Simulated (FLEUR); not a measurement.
# RbVF3: moments or none

Aim: find out whether RbVF3 carries moments when they start parallel, and what they gain.

Calculated with FLEUR MaX-R8.1; PBE; all-electron FLAPW, Dirac cores, scalar-relativistic bands.

This is a report of a sequence of runs, with most program output left out.

## 1. Starting point

Symmetry: Pm-3m, No. 221, cubic system. The conventional cell has a = 4.182 Å, b = 4.182 Å, c = 4.182 Å, α = 90.00°, β = 90.00°, γ = 90.00°. Nearest to Rb lie 12 F at 2.96 Å. Nearest to V lie 6 F at 2.09 Å. Nearest to F lie 2 V at 2.09 Å and 4 Rb at 2.96 Å. Farther neighbours and most contacts between anions are not listed.

As a file:

```xyz
5
Lattice="4.1820 0.0000 0.0000 0.0000 4.1820 0.0000 0.0000 0.0000 4.1820" Properties=species:S:1:pos:R:3 pbc="T T T"
Rb    0.0000    0.0000    0.0000
V     2.0910    2.0910    2.0910
F     2.0910    2.0910    0.0000
F     0.0000    2.0910    2.0910
F     2.0910    0.0000    2.0910
```

## 2. Run 1 (ferro +)

The parallel start is the test of whether parallel moments hold.

inpgen writes inp.xml from crystal.txt; cutoffs, mixing, functional, smearing and local orbitals are then set in the file. The k list default-1 (kpts.xml, not shown) is a Γ-centred 6×6×6 mesh; where the ranks do not divide the number of points, some are split in two of half the weight.

Contents of inp.xml:

```
<?xml version="1.0" encoding="UTF-8" standalone="no"?>
<fleurInput fleurInputVersion="0.39">
   <comment>
      RbVF3
   </comment>
   <calculationSetup>
      <cutoffs Kmax="3.88" Gmax="11.6" GmaxXC="11.6" numbands="0"/>
      <scfLoop itmax="90" minDistance="0.00002" maxIterBroyd="15" imix="Anderson" alpha="0.05" precondParam="0.0" spinf="2.0" sdNocoIR="T"/>
      <coreElectrons ctail="T" frcor="F" kcrel="0" coretail_lmax="0"/>
      <xcFunctional name="pbe" relativisticCorrections="F"/>
      <magnetism jspins="2"/>
      <soc l_soc="F" theta="0.0" phi="0.0" spav="F"/>
      <expertModes spex="0" secvar="F"/>
      <geometryOptimization l_f="F" forcealpha="1.0" forcemix="BFGS" epsdisp="0.00001" epsforce="0.00001"/>
      <ldaU l_linMix="F" mixParam="0.05" spinf="1.0"/>
   </calculationSetup>
   <cell>
      <bzIntegration valenceElectrons="43.0" mode="hist" fermiSmearingEnergy="0.00073499">
         <kPointListSelection listName="default-1"/>
         <xi:include xmlns:xi="http://www.w3.org/2001/XInclude" href="kpts.xml"> </xi:include>
      </bzIntegration>
      <xi:include xmlns:xi="http://www.w3.org/2001/XInclude" href="sym.xml"> </xi:include>
      <bulkLattice scale="1.0">
         <bravaisMatrix>
            <row-1>    7.9028346530772007     0.0000000000000000     0.0000000000000000</row-1>
            <row-2>    0.0000000000000000     7.9028346530772007     0.0000000000000000</row-2>
            <row-3>    0.0000000000000000     0.0000000000000000     7.9028346530772007</row-3>
         </bravaisMatrix>
      </bulkLattice>
   </cell>
   <atomSpecies>
      <species name="Rubidium (Rb)" element="Rb" atomicNumber="37">
         <mtSphere radius="2.8" gridPoints="925" logIncrement="0.014"/>
         <atomicCutoffs lmax="10" lnonsphr="8"/>
         <electronConfig flipSpins="F">
            <coreConfig>(1s1/2) (2s1/2) (2p1/2) (2p3/2) (3s1/2) (3p1/2) (3p3/2) (3d3/2) (3d5/2)</coreConfig>
            <valenceConfig>(4s1/2) (4p1/2) (4p3/2) (5s1/2)</valenceConfig>
            <stateOccupation state="(5s1/2)" spinUp="0.500000" spinDown="0.500000"/>
         </electronConfig>
         <energyParameters s="5" p="5" d="4" f="4"/>
         <lo type="SCLO" l="0" n="4" eDeriv="0"/>
         <lo type="SCLO" l="1" n="4" eDeriv="0"/>
      </species>
      <species name="Vanadium (2.002" element="V" atomicNumber="23">
         <mtSphere radius="2.46" gridPoints="813" logIncrement="0.015"/>
         <atomicCutoffs lmax="10" lnonsphr="8"/>
         <electronConfig flipSpins="F">
            <coreConfig>(1s1/2) (2s1/2) (2p1/2) (2p3/2)</coreConfig>
            <valenceConfig>(3s1/2) (3p1/2) (3p3/2) (4s1/2) (3d3/2) (3d5/2)</valenceConfig>
            <stateOccupation state="(3d3/2)" spinUp="0.701" spinDown="0.499"/>
            <stateOccupation state="(3d5/2)" spinUp="1.8" spinDown="0.0"/>
         </electronConfig>
         <energyParameters s="4" p="4" d="3" f="4"/>
         <lo type="SCLO" l="0" n="3" eDeriv="0"/>
         <lo type="SCLO" l="1" n="3" eDeriv="0"/>
      </species>
      <species name="Fluorine (F)" element="F" atomicNumber="9">
         <mtSphere radius="1.39" gridPoints="461" logIncrement="0.023"/>
         <atomicCutoffs lmax="10" lnonsphr="8"/>
         <electronConfig flipSpins="F">
            <coreConfig>(1s1/2)</coreConfig>
            <valenceConfig>(2s1/2) (2p1/2) (2p3/2)</valenceConfig>
            <stateOccupation state="(2p1/2)" spinUp="0.833333" spinDown="0.833333"/>
            <stateOccupation state="(2p3/2)" spinUp="1.666667" spinDown="1.666667"/>
         </electronConfig>
         <energyParameters s="2" p="2" d="3" f="4"/>
      </species>
   </atomSpecies>
   <atomGroups>
      <atomGroup species="Rubidium (Rb)">
         <relPos label="                   1">.0000000000 .0000000000 .0000000000</relPos>
         <force calculate="T" relaxXYZ="TTT"/>
      </atomGroup>
      <atomGroup species="Vanadium (2.002">
         <relPos label="                   2">1.000/2.000 1.000/2.000 1.000/2.000</relPos>
         <force calculate="T" relaxXYZ="TTT"/>
      </atomGroup>
      <atomGroup species="Fluorine (F)">
         <relPos label="                   3">1.000/2.000 1.000/2.000 .0000000000</relPos>
         <relPos label="                   4">.0000000000 1.000/2.000 1.000/2.000</relPos>
         <relPos label="                   5">1.000/2.000 .0000000000 1.000/2.000</relPos>
         <force calculate="T" relaxXYZ="TTT"/>
      </atomGroup>
   </atomGroups>
   <output dos="F" band="F" slice="F">
      <bandDOS minEnergy="-.5*Htr" maxEnergy="0.5*Htr" sigma="0.015" storeEVData="T"/>
      <plotting iplot="0" polar="F">
         <plot TwoD="T" vec1="  1.0  0.0  0.0" vec2="  0.0  1.0  0.0" vec3="  0.0  0.0  1.0" zero="  0.0  0.0  0.0" file="plot"/>
      </plotting>
      <moessbauerParams electricFieldGradient="F" isomerShift="F" coreHyperfine="F" valenceHyperfine="F"/>
   </output>
</fleurInput>
```

Contents of crystal.txt:

```
RbVF3
&input film=F cartesian=F /
4.18200000000  0.00000000000  0.00000000000
0.00000000000  4.18200000000  0.00000000000
0.00000000000  0.00000000000  4.18200000000
1.8897261246
1.0 1.0 1.0

5
37 0.00000000000  0.00000000000  0.00000000000
23 0.50000000000  0.50000000000  0.50000000000 : 2.002
9 0.50000000000  0.50000000000  0.00000000000
9 0.00000000000  0.50000000000  0.50000000000
9 0.50000000000  0.00000000000  0.50000000000

&kpt div1=6 div2=6 div3=6 gamma=T /
```

Run with:

```console
> OMP_NUM_THREADS=1 inpgen -f crystal.txt > inpgen.log  # inp.xml is then edited as shown
> OMP_NUM_THREADS=1 mpirun -n 4 fleur_MPI > fleur.log
```

Run time: 37 s. Hardware: 4 MPI ranks of Intel Xeon Platinum 8259CL at 2.50GHz (Skylake/Cascade Lake), shared host; peak memory 0.32 GiB.

Spin moment in the muffin-tin sphere by atom:

| atom | spin moment in the muffin-tin sphere (μB) |
| --- | --- |
| Rb1 | 0.01 |
| V2 | 2.69 |
| F3 | 0.02 |
| F4 | 0.02 |
| F5 | 0.02 |

Numbers from this step:

```
free energy                                                       : -115118.6681 eV
program's band gap on this mesh (in a metal only a level spacing) : 0.8067 eV
magnetization                                                     : 3 μB
final state                                                       : ferromagnetic
```

After 19 cycles the largest moment stands at 2.69 μB.

## 3. Run 2 (no spin polarisation)

Without spin polarisation no moment can form, so the difference from the other runs is what forming moments gains.

inp.xml, as its differences from that of step 2:

```diff
@@ -10,3 +10,3 @@
       <xcFunctional name="pbe" relativisticCorrections="F"/>
-      <magnetism jspins="2"/>
+      <magnetism jspins="1"/>
       <soc l_soc="F" theta="0.0" phi="0.0" spav="F"/>
@@ -43,3 +43,3 @@
       </species>
-      <species name="Vanadium (2.002" element="V" atomicNumber="23">
+      <species name="Vanadium (V)" element="V" atomicNumber="23">
          <mtSphere radius="2.46" gridPoints="813" logIncrement="0.015"/>
@@ -49,4 +49,4 @@
             <valenceConfig>(3s1/2) (3p1/2) (3p3/2) (4s1/2) (3d3/2) (3d5/2)</valenceConfig>
-            <stateOccupation state="(3d3/2)" spinUp="0.701" spinDown="0.499"/>
-            <stateOccupation state="(3d5/2)" spinUp="1.8" spinDown="0.0"/>
+            <stateOccupation state="(3d3/2)" spinUp="0.600000" spinDown="0.600000"/>
+            <stateOccupation state="(3d5/2)" spinUp="0.900000" spinDown="0.900000"/>
          </electronConfig>
@@ -73,3 +73,3 @@
       </atomGroup>
-      <atomGroup species="Vanadium (2.002">
+      <atomGroup species="Vanadium (V)">
          <relPos label="                   2">1.000/2.000 1.000/2.000 1.000/2.000</relPos>
```

crystal.txt, as its differences from that of step 2:

```diff
@@ -10,3 +10,3 @@
 37 0.00000000000  0.00000000000  0.00000000000
-23 0.50000000000  0.50000000000  0.50000000000 : 2.002
+23 0.50000000000  0.50000000000  0.50000000000
 9 0.50000000000  0.50000000000  0.00000000000
```

The job ended after 21 s (4 MPI ranks; peak memory 0.28 GiB; 84 s of CPU time).

Numbers from this step:

- free energy: -115117.1405 eV
- program's band gap on this mesh (in a metal only a level spacing): 0.002937 eV
- final state: non-magnetic (no spin polarisation)

It lies 1528 meV a seeded atom over the first start.

## 4. An attempt with other settings

A slip in the input shows what the program catches and what it lets pass.

inp.xml, as its differences from that of step 2:

```diff
@@ -7,3 +7,3 @@
       <cutoffs Kmax="3.88" Gmax="11.6" GmaxXC="11.6" numbands="0"/>
-      <scfLoop itmax="90" minDistance="0.00002" maxIterBroyd="15" imix="Anderson" alpha="0.05" precondParam="0.0" spinf="2.0" sdNocoIR="T"/>
+      <scfLoop itmax="75" minDistance="0.00002" maxIterBroyd="15" imix="Anderson" alpha="0.05" precondParam="0.0" spinf="2.0" sdNocoIR="T"/>
       <coreElectrons ctail="T" frcor="F" kcrel="0" coretail_lmax="0"/>
@@ -18,3 +18,3 @@
       <bzIntegration valenceElectrons="43.0" mode="hist" fermiSmearingEnergy="0.00073499">
-         <kPointListSelection listName="default-1"/>
+         <kPointListSelection listName="mesh"/>
          <xi:include xmlns:xi="http://www.w3.org/2001/XInclude" href="kpts.xml"> </xi:include>
```

crystal.txt is that of step 2.

Run with:

```console
> OMP_NUM_THREADS=1 inpgen -f crystal.txt > inpgen.log  # inp.xml is then edited as shown
> OMP_NUM_THREADS=4 fleur_MPI > fleur.log
```

Elapsed: 2.8 s, on 1 MPI rank; peak memory 0.06 GiB.

The program refused the input before any cycle.

The program's message: “No kPointList named: mesh found.”

The fault in the input: a k list that isn't there.

listName must name a list in kpts.xml.

## 5. Energies of the orders

Free energies are divided by the number of seeded atoms.

Orders:

| start | final state | typed order kept | energy over the lowest (meV a seeded atom) | largest sphere moment (μB) | net moment (μB a primitive cell) | mesh matched | CPU time (s) |
| --- | --- | --- | --- | --- | --- | --- | --- |
| ferro + | ferromagnetic | yes | 0 | 2.687 | 3 | yes | 147.1 |
| no spin polarisation | non-magnetic | - | 1528 | 0 | 0 | yes | 83.82 |

## 6. Outcome

| Item | Value |
| --- | --- |
| lower run | with moments |
| largest site spin moment | 2.69 μB |
| energy gained by spin polarisation | 1528 meV a seeded atom |

**Reading.** The crystal holds moments, up to 2.69 μB, and the spinless run lies 1528 meV a seeded atom higher. No antiferromagnetic order was tried, so the session says nothing on how the moments order.

[Logs and program files are shortened in this print: banners, set-up blocks, solver, clock and traceback lines can be left out without a mark of their own.]

[Logs are printed without paths, hosts, clocks, repeated set-up lines and the standing remarks that a program may print on its own settings, such as how far it seeks lower states.]

[Hosts, paths, dates, database ids (printed as entryN), source tags and the programs' standing remarks are cut or masked in the printed files.]

[Where a cell is said to come from a database of computed structures, the database is the Materials Project.]
